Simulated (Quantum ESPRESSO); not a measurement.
# BaO (Fm-3m): phonons against volume, part 2 of 9

Wanted: mode Grüneisen parameters of BaO and a free-energy fit over volumes.

Quantum ESPRESSO 7.5; DFT PBE, scalar-relativistic, plane waves, GBRV ultrasoft pseudopotentials.

So far. Step 2 (Probe on a coarse mesh): The start is under 3.9 GPa at this level and looks like an insulator or semiconductor on this mesh.

The database entry behind the starting cell differs from later determinations by our own check (about 0.7 % short), so it need not match the best structure at ambient conditions.

## Step 3: Relaxation

Phonons are second derivatives about a minimum, so cell and atoms are relaxed first, inside the symmetry of the start.

File relax.in:

```
&control
   calculation = 'vc-relax'
   prefix = 'x'
   outdir = './tmp'
   pseudo_dir = './pseudo'
   tprnfor = .true.
   tstress = .true.
   forc_conv_thr = 2.0d-05
   etot_conv_thr = 1.0d-07
   nstep = 40
/
&system
   ibrav = 0
   nat = 2
   ntyp = 2
   ecutwfc = 45.0
   ecutrho = 270.0
   occupations = 'fixed'
   nbnd = 10
/
&electrons
   conv_thr = 1.0d-11
   mixing_beta = 0.7
   electron_maxstep = 100
/
&ions
/
&cell
   press_conv_thr = 0.1
/
ATOMIC_SPECIES
 Ba    137.3270  Ba.upf
 O      15.9990  O.upf
CELL_PARAMETERS angstrom
     0.000000000    2.750000000    2.750000000
     2.750000000    0.000000000    2.750000000
     2.750000000    2.750000000    0.000000000
ATOMIC_POSITIONS crystal
 Ba     0.000000000   0.000000000   0.000000000
 O      0.500000000   0.500000000   0.500000000
K_POINTS automatic
 8 8 8 0 0 0
```

Run with:

```sh
$ OMP_NUM_THREADS=1 mpirun -n 8 pw.x -nk 8 -in relax.in > relax.out
```

Output:

```text
[banner, memory and clock lines left out]
Program PWSCF v.7.5

     Message from routine setup:
     using ibrav=0 with symmetry is DISCOURAGED, use correct ibrav instead

     G-vector sticks info

     bravais-lattice index     =            0
     lattice parameter (alat)  =       7.3493  a.u.
     unit-cell volume          =     280.6885 (a.u.)^3
     number of atoms/cell      =            2
     number of atomic types    =            2
     number of electrons       =        16.00
     number of Kohn-Sham states=           10
     kinetic-energy cutoff     =      45.0000  Ry
     charge density cutoff     =     270.0000  Ry
     scf convergence threshold =      1.0E-11
     mixing beta               =       0.7000
     number of iterations used =            8  plain     mixing
     energy convergence thresh.=      1.0E-07
     force convergence thresh. =      2.0E-05
     press convergence thresh. =      1.0E-01
     Exchange-correlation= SLA  PW   PBE  PBE
                           (   1   4   3   4   0   0   0)
     nstep                     =           40

     celldm(1)=   7.349310  celldm(2)=   0.000000  celldm(3)=   0.000000
     celldm(4)=   0.000000  celldm(5)=   0.000000  celldm(6)=   0.000000

     crystal axes: (cart. coord. in units of alat)
               a(1) = (   0.000000   0.707107   0.707107 )
               a(2) = (   0.707107   0.000000   0.707107 )
               a(3) = (   0.707107   0.707107   0.000000 )

     reciprocal axes: (cart. coord. in units 2 pi/alat)
               b(1) = ( -0.707107  0.707107  0.707107 )
               b(2) = (  0.707107 -0.707107  0.707107 )
               b(3) = (  0.707107  0.707107 -0.707107 )

     PseudoPot. # 1 for Ba read from file:
     ./pseudo/Ba.upf
     Pseudo is Ultrasoft + core correction, Zval = 10.0
     Using radial grid of  907 points,  7 beta functions with:
                l(1) =   0
                l(2) =   0
                l(3) =   1
                l(4) =   1
                l(5) =   2
                l(6) =   2
                l(7) =   3
     Q(r) pseudized with  6 coefficients,  rinner =    1.700   1.700   1.700
                                                       1.700   1.700   1.700
                                                       1.700

     PseudoPot. # 2 for O  read from file:
     ./pseudo/O.upf
     Pseudo is Ultrasoft + core correction, Zval =  6.0
     Using radial grid of  737 points,  5 beta functions with:
                l(1) =   0
                l(2) =   0
                l(3) =   1
                l(4) =   1
                l(5) =   2
     Q(r) pseudized with  8 coefficients,  rinner =    0.900   0.900   0.900
                                                       0.900   0.900

     atomic species   valence    mass     pseudopotential
     Ba               10.00   137.32700     Ba( 1.00)
     O                 6.00    15.99900     O ( 1.00)

     48 Sym. Ops., with inversion, found

   Cartesian axes

     site n.     atom                  positions (alat units)
         1        Ba     tau(   1) = (   0.0000000   0.0000000   0.0000000  )
         2        O      tau(   2) = (   0.7071068   0.7071068   0.7071068  )

     number of k points=    29
                       cart. coord. in units 2pi/alat
        k(    1) = (   0.0000000   0.0000000   0.0000000), wk =   0.0039062
        k(    2) = (   0.0883883   0.0883883  -0.0883883), wk =   0.0312500
        k(    3) = (   0.1767767   0.1767767  -0.1767767), wk =   0.0312500
        k(    4) = (   0.2651650   0.2651650  -0.2651650), wk =   0.0312500
        k(    5) = (  -0.3535534  -0.3535534   0.3535534), wk =   0.0156250
        k(    6) = (   0.1767767   0.0000000   0.0000000), wk =   0.0234375
        k(    7) = (   0.2651650   0.0883883  -0.0883883), wk =   0.0937500
        k(    8) = (   0.3535534   0.1767767  -0.1767767), wk =   0.0937500
        k(    9) = (  -0.2651650  -0.4419417   0.4419417), wk =   0.0937500
        k(   10) = (  -0.1767767  -0.3535534   0.3535534), wk =   0.0937500
        k(   11) = (  -0.0883883  -0.2651650   0.2651650), wk =   0.0937500
        k(   12) = (   0.0000000  -0.1767767   0.1767767), wk =   0.0468750
        k(   13) = (   0.3535534   0.0000000   0.0000000), wk =   0.0234375
        k(   14) = (   0.4419417   0.0883883  -0.0883883), wk =   0.0937500
        k(   15) = (  -0.1767767  -0.5303301   0.5303301), wk =   0.0937500
        k(   16) = (  -0.0883883  -0.4419417   0.4419417), wk =   0.0937500
[...]
Dense  grid:    20875 G-vectors     FFT dimensions: (  40,  40,  40)

     Smooth grid:    11575 G-vectors     FFT dimensions: (  32,  32,  32)

     Check: negative core charge=   -0.000002

     Initial potential from superposition of free atoms

     starting charge      15.9850, renormalised to      16.0000

     negative rho (up, down):  9.340E-02 0.000E+00
     Starting wfcs are   17 randomized atomic wfcs

     per-process dynamical memory:    32.1 Mb

     Self-consistent Calculation

     iteration #  1     ecut=    45.00 Ry     beta= 0.70
     Davidson diagonalization with overlap
     ethr =  1.00E-02,  avg # of iterations =  2.0

     negative rho (up, down):  8.916E-02 0.000E+00

     total energy              =    -102.40175827 Ry
     estimated scf accuracy    <       0.73754862 Ry

     iteration #  2     ecut=    45.00 Ry     beta= 0.70
     Davidson diagonalization with overlap
     ethr =  4.61E-03,  avg # of iterations =  4.1

     negative rho (up, down):  8.541E-02 0.000E+00

     total energy              =    -102.10403433 Ry
     estimated scf accuracy    <       3.89451977 Ry

     iteration #  3     ecut=    45.00 Ry     beta= 0.70
     Davidson diagonalization with overlap
     ethr =  4.61E-03,  avg # of iterations =  3.0

     negative rho (up, down):  8.533E-02 0.000E+00

     total energy              =    -102.80428245 Ry
     estimated scf accuracy    <       0.04179520 Ry

     iteration #  4     ecut=    45.00 Ry     beta= 0.70
     Davidson diagonalization with overlap
     ethr =  2.61E-04,  avg # of iterations =  1.4

     negative rho (up, down):  8.476E-02 0.000E+00

     total energy              =    -102.78932423 Ry
     estimated scf accuracy    <       0.03381081 Ry

     iteration #  5     ecut=    45.00 Ry     beta= 0.70
     Davidson diagonalization with overlap
     ethr =  2.11E-04,  avg # of iterations =  2.0

     negative rho (up, down):  8.527E-02 0.000E+00

     total energy              =    -102.79901463 Ry
     estimated scf accuracy    <       0.00728456 Ry

     iteration #  6     ecut=    45.00 Ry     beta= 0.70
     Davidson diagonalization with overlap
[...]
atomic species   valence    mass     pseudopotential
     Ba               10.00   137.32700     Ba( 1.00)
     O                 6.00    15.99900     O ( 1.00)

     48 Sym. Ops., with inversion, found

   Cartesian axes

     site n.     atom                  positions (alat units)
         1        Ba     tau(   1) = (   0.0000000  -0.0000000   0.0000000  )
         2        O      tau(   2) = (   0.7192091   0.7192091   0.7192091  )

     number of k points=    29
                       cart. coord. in units 2pi/alat
[...]
k(   22) = (   0.3476041   0.1738020  -0.0000000), wk =   0.0937500
        k(   23) = (  -0.2607030  -0.4345051   0.6083071), wk =   0.1875000
        k(   24) = (  -0.1738020  -0.3476041   0.5214061), wk =   0.0937500
        k(   25) = (  -0.1738020  -0.5214061   0.6952081), wk =   0.0937500
        k(   26) = (  -0.0869010  -0.4345051   0.6083071), wk =   0.1875000
        k(   27) = (   0.0000000  -0.3476041   0.5214061), wk =   0.0937500
        k(   28) = (  -0.6952081   0.1738020  -0.0000000), wk =   0.0468750
        k(   29) = (  -0.6952081   0.3476041  -0.0000000), wk =   0.0234375

     Dense  grid:    22219 G-vectors     FFT dimensions: (  40,  40,  40)

     Smooth grid:    12039 G-vectors     FFT dimensions: (  32,  32,  32)

     Check: negative core charge=   -0.000002

     Initial potential from superposition of free atoms

     starting charge      15.9850, renormalised to      16.0000

[...]
Starting wfcs are   17 randomized atomic wfcs

     per-process dynamical memory:    45.7 Mb

     Self-consistent Calculation

[...]
total energy              =    -102.80050158 Ry
[...]
iteration # 11     ecut=    45.00 Ry     beta= 0.70
     Davidson diagonalization with overlap
     ethr =  5.87E-09,  avg # of iterations =  3.2

[...]
total energy              =    -102.80050179 Ry
     estimated scf accuracy    <       0.00000001 Ry

     iteration # 12     ecut=    45.00 Ry     beta= 0.70
     Davidson diagonalization with overlap
     ethr =  8.76E-11,  avg # of iterations =  3.2

[...]
total energy              =    -102.80050178 Ry
     estimated scf accuracy    <       0.00000006 Ry

     iteration # 13     ecut=    45.00 Ry     beta= 0.70
     Davidson diagonalization with overlap
     ethr =  8.76E-11,  avg # of iterations =  2.1

     negative rho (up, down):  8.617E-02 0.000E+00

     total energy              =    -102.80050178 Ry
     estimated scf accuracy    <          6.3E-09 Ry

     iteration # 14     ecut=    45.00 Ry     beta= 0.70
     Davidson diagonalization with overlap
     ethr =  3.94E-11,  avg # of iterations =  3.0

     negative rho (up, down):  8.617E-02 0.000E+00

     total energy              =    -102.80050178 Ry
     estimated scf accuracy    <          1.3E-09 Ry

     iteration # 15     ecut=    45.00 Ry     beta= 0.70
     Davidson diagonalization with overlap
     ethr =  7.91E-12,  avg # of iterations =  2.0

     negative rho (up, down):  8.617E-02 0.000E+00

     total energy              =    -102.80050179 Ry
     estimated scf accuracy    <          8.2E-12 Ry

     iteration # 16     ecut=    45.00 Ry     beta= 0.70
     Davidson diagonalization with overlap
     ethr =  1.00E-13,  avg # of iterations =  3.9

     negative rho (up, down):  8.617E-02 0.000E+00

     total energy              =    -102.80050179 Ry
     estimated scf accuracy    <          1.2E-12 Ry

     iteration # 17     ecut=    45.00 Ry     beta= 0.70
     Davidson diagonalization with overlap
     ethr =  1.00E-13,  avg # of iterations =  1.0

     negative rho (up, down):  8.617E-02 0.000E+00

     total energy              =    -102.80050179 Ry
     estimated scf accuracy    <          2.4E-13 Ry

     iteration # 18     ecut=    45.00 Ry     beta= 0.70
     Davidson diagonalization with overlap
     ethr =  1.00E-13,  avg # of iterations =  1.0

     negative rho (up, down):  8.617E-02 0.000E+00

     End of self-consistent calculation

          k = 0.0000 0.0000 0.0000 (  1459 PWs)   bands (ev):

[...]
k = 0.0869 0.0869-0.0869 (  1480 PWs)   bands (ev):

[...]
k = 0.1738 0.1738-0.1738 (  1495 PWs)   bands (ev):

[...]
k = 0.2607 0.2607-0.2607 (  1504 PWs)   bands (ev):

[...]
k = 0.1738-0.0000 0.0000 (  1483 PWs)   bands (ev):

[...]
k = 0.2607 0.0869-0.0869 (  1499 PWs)   bands (ev):

[...]
k = 0.3476 0.1738-0.1738 (  1497 PWs)   bands (ev):

[...]
k = 0.3476-0.0000 0.0000 (  1491 PWs)   bands (ev):

[...]
k = 0.4345 0.0869-0.0869 (  1509 PWs)   bands (ev):

[...]
k =-0.0869-0.4345 0.4345 (  1509 PWs)   bands (ev):

[...]
k =-0.0000-0.3476 0.3476 (  1506 PWs)   bands (ev):

[...]
k = 0.5214-0.0000 0.0000 (  1512 PWs)   bands (ev):

[...]
k =-0.0869-0.6083 0.6083 (  1514 PWs)   bands (ev):

[...]
k =-0.0000-0.5214 0.5214 (  1514 PWs)   bands (ev):

[...]
k =-0.6952 0.0000-0.0000 (  1524 PWs)   bands (ev):

[...]
k = 0.3476 0.1738-0.0000 (  1510 PWs)   bands (ev):

   -17.3755  -6.9646  -2.5007  -2.3449  -2.2474   6.9410   7.3711   7.9135
    11.9375  13.8705

          k =-0.2607-0.4345 0.6083 (  1507 PWs)   bands (ev):

   -17.3112  -7.0655  -2.6693  -2.5548  -2.2305   6.9470   7.2060   7.7713
    12.4001  14.1687

          k =-0.1738-0.3476 0.5214 (  1514 PWs)   bands (ev):

   -17.2842  -7.1080  -2.6920  -2.6851  -2.2238   6.8599   7.4270   7.4962
    13.0979  13.6158

          k =-0.1738-0.5214 0.6952 (  1502 PWs)   bands (ev):

   -17.2888  -6.9282  -2.9830  -2.7024  -2.3707   7.4696   7.6539   8.0107
    11.3367  14.5117

          k =-0.0869-0.4345 0.6083 (  1510 PWs)   bands (ev):

   -17.2617  -6.9620  -3.1157  -2.8216  -2.2679   7.1487   7.8772   7.9624
    12.0782  13.9639

          k = 0.0000-0.3476 0.5214 (  1511 PWs)   bands (ev):

   -17.2711  -7.0199  -2.9922  -2.7599  -2.2100   6.9628   7.5362   8.0295
    12.9593  13.2438

          k =-0.6952 0.1738-0.0000 (  1514 PWs)   bands (ev):

   -17.2536  -6.8461  -3.3651  -2.7832  -2.4199   7.5619   8.0690   8.2137
    11.1204  14.6807

          k =-0.6952 0.3476-0.0000 (  1540 PWs)   bands (ev):

   -17.2514  -6.9325  -3.0865  -3.0865  -2.1879   7.0561   8.0921   8.0921
    12.8400  12.8400

     highest occupied, lowest unoccupied level (ev):     8.2807   10.4166

!    total energy              =    -102.80050179 Ry
     estimated scf accuracy    <          4.1E-14 Ry

     The total energy is the sum of the following terms:
     one-electron contribution =     -11.22957127 Ry
     hartree contribution      =      14.92960439 Ry
     xc contribution           =     -35.14664089 Ry
     ewald contribution        =     -71.35389401 Ry

     convergence has been achieved in  18 iterations

     negative rho (up, down):  8.617E-02 0.000E+00

     Forces acting on atoms (cartesian axes, Ry/au):

     atom    1 type  1   force =     0.00000000    0.00000000   -0.00000000
     atom    2 type  2   force =     0.00000000    0.00000000    0.00000000

     Total force =     0.000000     Total SCF correction =     0.000000

     Computing stress (Cartesian axis) and pressure

     negative rho (up, down):  8.617E-02 0.000E+00
          total   stress  (Ry/bohr**3)                   (kbar)     P=       -0.10
  -0.00000070  -0.00000000   0.00000000           -0.10       -0.00        0.00
  -0.00000000  -0.00000070   0.00000000           -0.00       -0.10        0.00
   0.00000000   0.00000000  -0.00000070            0.00        0.00       -0.10

     XML data file, charge density, pseudopotentials, collected wavefunctions
```

Elapsed: 14 s, on 8 MPI ranks of Arm Neoverse V1, shared host.

The steps of the relaxation:

```tsv
step	energy less that of the first step (eV)	largest force (eV/Å)	volume (Å³)
1	0.0000	0.0000	41.59
2	-0.0164	0.0000	42.44
3	-0.0248	0.0000	43.38
4	-0.0256	0.0000	43.75
5	-0.0256	0.0000	43.77
6	-0.0256	0.0000	43.77
7	-0.0263	0.0000	43.77
```

```tsv
conventional cell, symmetrised	before	after	change
a (Å)	5.500	5.594	+1.7 %
b (Å)	5.500	5.594	+1.7 %
c (Å)	5.500	5.594	+1.7 %
volume (Å³/atom)	20.80	21.88	+5.2 %
```

The relaxed structure:

```cif
data_structure
_symmetry_space_group_name_H-M 'P 1'
_symmetry_Int_Tables_number 1
_cell_length_a 3.9556
_cell_length_b 3.9556
_cell_length_c 3.9556
_cell_angle_alpha 60.000
_cell_angle_beta 60.000
_cell_angle_gamma 60.000
_cell_volume 43.77
loop_
_atom_site_label
_atom_site_type_symbol
_atom_site_fract_x
_atom_site_fract_y
_atom_site_fract_z
_atom_site_occupancy
Ba1 Ba 0.00000 0.00000 0.00000 1
O2 O 0.50000 0.50000 0.50000 1
```

Numbers from this step:

| Item | Value |
| --- | --- |
| volume per atom | 21.88 Å³ |
| pressure | -0.01 GPa |
| gap on the k-mesh | 2.136 eV |

After the last step pw.x solved the final cell once more on a basis chosen for it, which moves the energy without moving the atoms.

(Part 2 of 9 ends here.)

[Logs are printed without paths, hosts, clocks, repeated set-up lines and the standing remarks that a program may print on its own settings, such as how far it seeks lower states.]

[Hosts, paths, dates, database ids (printed as entryN), source tags and the programs' standing remarks are cut or masked in the printed files.]

[A step with changed settings may run another functional than the one named; its input shows which.]

[Of the runs on displaced cells, only some may be shown.]
